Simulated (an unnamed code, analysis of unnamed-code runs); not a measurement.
# Preparing SrCl2 (Fm-3m) as a host crystal, part 2 of 3

Aim: the runs on the perfect crystal SrCl2 (Fm-3m) that a defect calculation needs first.

unnamed code; plane-wave PAW DFT, LDA; single point of the host's primitive cell on a dense mesh (the session's first sound run).

So far: Starting point; Primitive cell on a dense mesh; Self-consistent run.

### Step 4. Defect free supercell relaxed from its symmetric sites

This cell, the one that will hold the defects, is built from the relaxed host. Its coarser k-points can move the atoms a little, so it is relaxed from the symmetric sites, as the reference for the test of stability.

This step: plane-wave PAW DFT, LDA; relaxation of the defect-free supercell from its symmetric sites (unnamed code).

Contents of pristine.symmetric/input.yaml:

```yaml
crystal:
  lattice:
    - [0.0, 10.2028766363, 10.2028766363]
    - [10.2028766363, 0.0, 10.2028766363]
    - [17.0047943938, 17.0047943938, 0.0]
  atoms:
    - { symbol: Sr, position: [0.0, 0.0, 0.0] }
    - { symbol: Cl, position: [0.25, 0.25, 0.15] }
    - { symbol: Cl, position: [0.0833333333, 0.0833333333, 0.05] }
    - { symbol: Sr, position: [0.0, 0.0, 0.2] }
    - { symbol: Cl, position: [0.25, 0.25, 0.35] }
    - { symbol: Cl, position: [0.0833333333, 0.0833333333, 0.25] }
    - { symbol: Sr, position: [0.0, 0.0, 0.4] }
    - { symbol: Cl, position: [0.25, 0.25, 0.55] }
    - { symbol: Cl, position: [0.0833333333, 0.0833333333, 0.45] }
    - { symbol: Sr, position: [0.0, 0.0, 0.6] }
    - { symbol: Cl, position: [0.25, 0.25, 0.75] }
    - { symbol: Cl, position: [0.0833333333, 0.0833333333, 0.65] }
    - { symbol: Sr, position: [0.0, 0.0, 0.8] }
    - { symbol: Cl, position: [0.25, 0.25, 0.95] }
    - { symbol: Cl, position: [0.0833333333, 0.0833333333, 0.85] }
    - { symbol: Sr, position: [0.0, 0.3333333333, 0.0] }
    - { symbol: Cl, position: [0.25, 0.5833333333, 0.15] }
    - { symbol: Cl, position: [0.0833333333, 0.4166666667, 0.05] }
    - { symbol: Sr, position: [0.0, 0.3333333333, 0.2] }
    - { symbol: Cl, position: [0.25, 0.5833333333, 0.35] }
    - { symbol: Cl, position: [0.0833333333, 0.4166666667, 0.25] }
    - { symbol: Sr, position: [0.0, 0.3333333333, 0.4] }
    - { symbol: Cl, position: [0.25, 0.5833333333, 0.55] }
    - { symbol: Cl, position: [0.0833333333, 0.4166666667, 0.45] }
    - { symbol: Sr, position: [0.0, 0.3333333333, 0.6] }
    - { symbol: Cl, position: [0.25, 0.5833333333, 0.75] }
    - { symbol: Cl, position: [0.0833333333, 0.4166666667, 0.65] }
    - { symbol: Sr, position: [0.0, 0.3333333333, 0.8] }
    - { symbol: Cl, position: [0.25, 0.5833333333, 0.95] }
    - { symbol: Cl, position: [0.0833333333, 0.4166666667, 0.85] }
[... 99 atom lines left out ...]
    - { symbol: Sr, position: [0.6666666667, 0.6666666667, 0.6] }
    - { symbol: Cl, position: [0.9166666667, 0.9166666667, 0.75] }
    - { symbol: Cl, position: [0.75, 0.75, 0.65] }
    - { symbol: Sr, position: [0.6666666667, 0.6666666667, 0.8] }
    - { symbol: Cl, position: [0.9166666667, 0.9166666667, 0.95] }
    - { symbol: Cl, position: [0.75, 0.75, 0.85] }
basis:
  ecutwfc: 420
  xc_grid: 2
hamiltonian:
  xc: lda
kpoints:
  mp_grid: { grid: [1, 1, 1] }
scf:
  occupations: { method: fermi_dirac, width: 0.01 }
  max_iter: 80
output:
  forces: true
relax:
  f_tol: 0.01
  max_steps: 60
  escape_saddle: false
checkpoint:
  write: "../pristine.symmetric.run"
  compress: false
  write_wavefunctions: false
  write_every: 100000
```

Command:

```console
$ dft run input.yaml --threads 4 --pin off --max-ram 15073MiB --backend cpu --events-out ev --progress --plain --runs-dir out
```

Numbers of over 12 decimals in the logs are rounded to 6 here.

The program printed:

```text
[... repeated set-up lines and file paths are left out, and long positions are rounded to six places ...]
[...]
Crystal: 135 atoms, lattice volume = 3540.354 Å³
Basis set: ecut = 420 eV, 69141 PW (Γ), exchange–correlation on 200×200×324 points (8 copies of the dense FFT grid, shifted against one another)
Bands: 675, of which v1, the nominal top of the filled ones, is band 540 counted from 1 (539 counted from 0)
Symmetry: 180 space group operations
[...]
k-points: 1
[...]
SCF iter   1: F=—  HF=-249304.688549 eV  |F-HF|=—  |Δ(HF+E_count)|=         —  Δρ=6.46e-3  dr2=1.48e0  ethr=1.77e-3  ⟨swp⟩=12.0  Hψ=4044  notcnv=0  defer=71
[...]
SCF iter   6: F=-249304.230931 eV  HF=-249304.230932 eV  |F-HF|=3.96e-7  |Δ(HF+E_count)|=   1.56e-5  Δρ=7.35e-6  dr2=1.36e-6  ethr=2.31e-10  ⟨swp⟩=4.0  Hψ=2299  notcnv=0
SCF 1 converged in 6 iterations: F = -249304.230931 eV  dr2 = 1.36e-6
[...]
relax step   1: F+E_penalty+E_count = -249304.23093137 eV  Δ(F+E_penalty+E_count) = +0.000e0 eV  max|allowed force component| = 1.643e-4 eV/Å  Δτ_max = 0.0000 Å  (6 SCF iters, dr2 threshold 2.50e-6 eV, accepted)
[...]
iter 1 solved again at ethr=1.27e-10 eV; its pass at ethr=3.10e-3 eV (dr2=1.37e-6 eV) is discarded
[...]
SCF iter   3: F=-249304.230932 eV  HF=-249304.230932 eV  |F-HF|=1.67e-8  |Δ(HF+E_count)|=   3.43e-8  Δρ=4.61e-7  dr2=1.66e-8  ethr=9.26e-12  ⟨swp⟩=4.0  Hψ=1884  notcnv=0
SCF 2 converged in 3 iterations: F = -249304.230932 eV  dr2 = 1.66e-8
relax step   2: F+E_penalty+E_count = -249304.23093167 eV  Δ(F+E_penalty+E_count) = -2.997e-7 eV  max|allowed force component| = 1.638e-4 eV/Å  Δτ_max = 0.0000 Å  (3 SCF iters, accepted)
SCF converged after 3 iterations
Free energy (F): -249304.230932 eV
[...]
Internal energy: -249304.230932 eV  (E = F + TS)
E sigma→0 (E₀):  -249304.230932 eV
Fermi energy:    6.116906 eV
[...]
--- Forces (eV/Å), atoms counted from 1 ---
  atom   1  Sr    -0.00000000    -0.00000000    -0.00000000
  atom   2  Cl    -0.00016290    -0.00016290     0.00016385
  atom   3  Cl     0.00016290     0.00016290    -0.00016385
  atom   4  Sr    -0.00000000     0.00000000     0.00000000
  atom   5  Cl    -0.00016290    -0.00016290     0.00016385
  atom   6  Cl     0.00016290     0.00016290    -0.00016385
  atom   7  Sr     0.00000000     0.00000000    -0.00000000
  atom   8  Cl    -0.00016290    -0.00016290     0.00016385
  atom   9  Cl     0.00016290     0.00016290    -0.00016385
  atom  10  Sr    -0.00000000    -0.00000000    -0.00000000
  atom  11  Cl    -0.00016290    -0.00016290     0.00016385
  atom  12  Cl     0.00016290     0.00016290    -0.00016385
  atom  13  Sr    -0.00000000    -0.00000000    -0.00000000
  atom  14  Cl    -0.00016290    -0.00016290     0.00016385
  atom  15  Cl     0.00016290     0.00016290    -0.00016385
  atom  16  Sr    -0.00000000     0.00000000    -0.00000000
  atom  17  Cl    -0.00016290    -0.00016290     0.00016385
  atom  18  Cl     0.00016290     0.00016290    -0.00016385
  atom  19  Sr    -0.00000000     0.00000000    -0.00000000
  atom  20  Cl    -0.00016290    -0.00016290     0.00016385
  atom  21  Cl     0.00016290     0.00016290    -0.00016385
  atom  22  Sr    -0.00000000     0.00000000    -0.00000000
  atom  23  Cl    -0.00016290    -0.00016290     0.00016385
  atom  24  Cl     0.00016290     0.00016290    -0.00016385
  atom  25  Sr    -0.00000000    -0.00000000     0.00000000
  atom  26  Cl    -0.00016290    -0.00016290     0.00016385
  atom  27  Cl     0.00016290     0.00016290    -0.00016385
  atom  28  Sr    -0.00000000     0.00000000     0.00000000
  atom  29  Cl    -0.00016290    -0.00016290     0.00016385
  atom  30  Cl     0.00016290     0.00016290    -0.00016385
  atom  31  Sr    -0.00000000    -0.00000000    -0.00000000
  atom  32  Cl    -0.00016290    -0.00016290     0.00016385
  atom  33  Cl     0.00016290     0.00016290    -0.00016385
  atom  34  Sr    -0.00000000     0.00000000     0.00000000
  atom  35  Cl    -0.00016290    -0.00016290     0.00016385
  atom  36  Cl     0.00016290     0.00016290    -0.00016385
  atom  37  Sr    -0.00000000    -0.00000000     0.00000000
  atom  38  Cl    -0.00016290    -0.00016290     0.00016385
  atom  39  Cl     0.00016290     0.00016290    -0.00016385
  atom  40  Sr    -0.00000000    -0.00000000     0.00000000
[...]
atom 124  Sr     0.00000000     0.00000000     0.00000000
  atom 125  Cl    -0.00016290    -0.00016290     0.00016385
  atom 126  Cl     0.00016290     0.00016290    -0.00016385
  atom 127  Sr     0.00000000    -0.00000000     0.00000000
  atom 128  Cl    -0.00016290    -0.00016290     0.00016385
  atom 129  Cl     0.00016290     0.00016290    -0.00016385
  atom 130  Sr     0.00000000     0.00000000     0.00000000
  atom 131  Cl    -0.00016290    -0.00016290     0.00016385
  atom 132  Cl     0.00016290     0.00016290    -0.00016385
  atom 133  Sr     0.00000000     0.00000000    -0.00000000
  atom 134  Cl    -0.00016290    -0.00016290     0.00016385
  atom 135  Cl     0.00016290     0.00016290    -0.00016385
  max |Σ_I F_I| component: 3.31e-18 eV/Å
--- Relaxed structure (2 steps of the walk, 2 accepted, 0 SCFs on fresh bases) ---
  F+E_penalty+E_count = -249304.23093167 eV   max|allowed force component| = 1.638e-4 eV/Å
  atoms:
    - { symbol: Sr, position: [0.0, 0.0, 0.0] }
    - { symbol: Cl, position: [0.25, 0.25, 0.150000] }
    - { symbol: Cl, position: [0.083333, 0.083333, 0.05] }
    - { symbol: Sr, position: [0.0, 0.0, 0.2] }
    - { symbol: Cl, position: [0.25, 0.25, 0.35] }
    - { symbol: Cl, position: [0.083333, 0.083333, 0.250000] }
    - { symbol: Sr, position: [0.0, 0.0, 0.4] }
    - { symbol: Cl, position: [0.25, 0.25, 0.550000] }
    - { symbol: Cl, position: [0.083333, 0.083333, 0.450000] }
    - { symbol: Sr, position: [0.0, 0.0, 0.6] }
    - { symbol: Cl, position: [0.25, 0.25, 0.75] }
    - { symbol: Cl, position: [0.083333, 0.083333, 0.65] }
    - { symbol: Sr, position: [0.0, 0.0, 0.8] }
    - { symbol: Cl, position: [0.25, 0.25, 0.950000] }
    - { symbol: Cl, position: [0.083333, 0.083333, 0.85] }
    - { symbol: Sr, position: [0.0, 0.333333, 0.0] }
    - { symbol: Cl, position: [0.250000, 0.583333, 0.150000] }
    - { symbol: Cl, position: [0.083333, 0.416667, 0.050000] }
    - { symbol: Sr, position: [-2.7755575615628914e-17, 0.333333, 0.2] }
    - { symbol: Cl, position: [0.25, 0.583333, 0.350000] }
    - { symbol: Cl, position: [0.083333, 0.416667, 0.25] }
    - { symbol: Sr, position: [-2.7755575615628914e-17, 0.333333, 0.400000] }
    - { symbol: Cl, position: [0.25, 0.583333, 0.550000] }
    - { symbol: Cl, position: [0.083333, 0.416667, 0.450000] }
    - { symbol: Sr, position: [2.7755575615628914e-17, 0.333333, 0.6] }
    - { symbol: Cl, position: [0.250000, 0.583333, 0.75] }
    - { symbol: Cl, position: [0.083333, 0.416667, 0.65] }
    - { symbol: Sr, position: [-8.326672684688674e-17, 0.333333, 0.8] }
    - { symbol: Cl, position: [0.250000, 0.583333, 0.950000] }
    - { symbol: Cl, position: [0.083333, 0.416667, 0.85] }
    - { symbol: Sr, position: [0.0, 0.666667, 0.0] }
    - { symbol: Cl, position: [0.25, 0.916667, 0.150000] }
    - { symbol: Cl, position: [0.083333, 0.75, 0.050000] }
    - { symbol: Sr, position: [0.0, 0.666667, 0.200000] }
    - { symbol: Cl, position: [0.25, 0.916667, 0.35] }
    - { symbol: Cl, position: [0.083333, 0.75, 0.250000] }
    - { symbol: Sr, position: [-5.551115123125783e-17, 0.666667, 0.4] }
    - { symbol: Cl, position: [0.25, 0.916667, 0.55] }
    - { symbol: Cl, position: [0.083333, 0.75, 0.45] }
    - { symbol: Sr, position: [-5.551115123125783e-17, 0.666667, 0.6] }
    - { symbol: Cl, position: [0.250000, 0.916667, 0.75] }
    - { symbol: Cl, position: [0.083333, 0.75, 0.650000] }
    - { symbol: Sr, position: [-5.551115123125783e-17, 0.666667, 0.800000] }
    - { symbol: Cl, position: [0.25, 0.916667, 0.95] }
    - { symbol: Cl, position: [0.083333, 0.75, 0.850000] }
    - { symbol: Sr, position: [0.333333, 0.0, 0.0] }
    - { symbol: Cl, position: [0.583333, 0.250000, 0.150000] }
    - { symbol: Cl, position: [0.416667, 0.083333, 0.050000] }
    - { symbol: Sr, position: [0.333333, -2.7755575615628914e-17, 0.2] }
    - { symbol: Cl, position: [0.583333, 0.25, 0.350000] }
    - { symbol: Cl, position: [0.416667, 0.083333, 0.25] }
    - { symbol: Sr, position: [0.333333, -2.7755575615628914e-17, 0.400000] }
    - { symbol: Cl, position: [0.583333, 0.25, 0.550000] }
    - { symbol: Cl, position: [0.416667, 0.083333, 0.450000] }
    - { symbol: Sr, position: [0.333333, 2.7755575615628914e-17, 0.6] }
    - { symbol: Cl, position: [0.583333, 0.250000, 0.75] }
    - { symbol: Cl, position: [0.416667, 0.083333, 0.65] }
    - { symbol: Sr, position: [0.333333, -8.326672684688674e-17, 0.8] }
    - { symbol: Cl, position: [0.583333, 0.250000, 0.950000] }
    - { symbol: Cl, position: [0.416667, 0.083333, 0.85] }
    - { symbol: Sr, position: [0.333333, 0.333333, 0.0] }
[...]
- { symbol: Sr, position: [0.333333, 0.333333, 0.200000] }
[...]
- { symbol: Sr, position: [0.333333, 0.333333, 0.4] }
[...]
- { symbol: Sr, position: [0.333333, 0.333333, 0.6] }
[...]
- { symbol: Sr, position: [0.333333, 0.333333, 0.800000] }
[...]
- { symbol: Sr, position: [0.333333, 0.666667, 0.0] }
[...]
- { symbol: Sr, position: [0.333333, 0.666667, 0.200000] }
[...]
- { symbol: Sr, position: [0.333333, 0.666667, 0.400000] }
[...]
- { symbol: Sr, position: [0.333333, 0.666667, 0.6] }
[...]
- { symbol: Sr, position: [0.333333, 0.666667, 0.8] }
[...]
- { symbol: Sr, position: [0.666667, 0.0, 0.0] }
[...]
- { symbol: Sr, position: [0.666667, 0.0, 0.200000] }
[...]
- { symbol: Sr, position: [0.666667, -5.551115123125783e-17, 0.4] }
[...]
- { symbol: Sr, position: [0.666667, -5.551115123125783e-17, 0.6] }
[...]
- { symbol: Sr, position: [0.666667, -5.551115123125783e-17, 0.800000] }
[...]
- { symbol: Sr, position: [0.666667, 0.333333, 0.0] }
[...]
- { symbol: Sr, position: [0.666667, 0.333333, 0.200000] }
[...]
- { symbol: Sr, position: [0.666667, 0.333333, 0.400000] }
[...]
- { symbol: Sr, position: [0.666667, 0.333333, 0.6] }
[...]
- { symbol: Sr, position: [0.666667, 0.333333, 0.8] }
    - { symbol: Cl, position: [0.916667, 0.583333, 0.95] }
    - { symbol: Cl, position: [0.750000, 0.416667, 0.850000] }
    - { symbol: Sr, position: [0.666667, 0.666667, 0.0] }
    - { symbol: Cl, position: [0.916667, 0.916667, 0.150000] }
    - { symbol: Cl, position: [0.750000, 0.750000, 0.050000] }
    - { symbol: Sr, position: [0.666667, 0.666667, 0.2] }
    - { symbol: Cl, position: [0.916667, 0.916667, 0.350000] }
    - { symbol: Cl, position: [0.750000, 0.750000, 0.25] }
    - { symbol: Sr, position: [0.666667, 0.666667, 0.400000] }
    - { symbol: Cl, position: [0.916667, 0.916667, 0.55] }
    - { symbol: Cl, position: [0.750000, 0.750000, 0.450000] }
    - { symbol: Sr, position: [0.666667, 0.666667, 0.600000] }
    - { symbol: Cl, position: [0.916667, 0.916667, 0.75] }
    - { symbol: Cl, position: [0.750000, 0.750000, 0.65] }
    - { symbol: Sr, position: [0.666667, 0.666667, 0.8] }
    - { symbol: Cl, position: [0.916667, 0.916667, 0.950000] }
    - { symbol: Cl, position: [0.750000, 0.750000, 0.85] }
```

The job ended after 80 s (4 threads of Arm Neoverse V2, shared host; peak memory 4.9 GiB; 5.2 min of CPU time).

No atom moved by 0.005 Å in the relaxation.

[end of part 2 of 3]

[Logs are printed without paths, hosts, clocks, repeated set-up lines and the standing remarks that a program may print on its own settings, such as how far it seeks lower states.]

[Hosts, paths, dates, database ids (printed as entryN), source tags and the programs' standing remarks are cut or masked in the printed files.]

[Runs of the host that timed out are not shown.]

[For some hosts the program warned that the k-mesh of the response run may be too coarse for force constants and the static dielectric constant; such warnings are not always shown.]
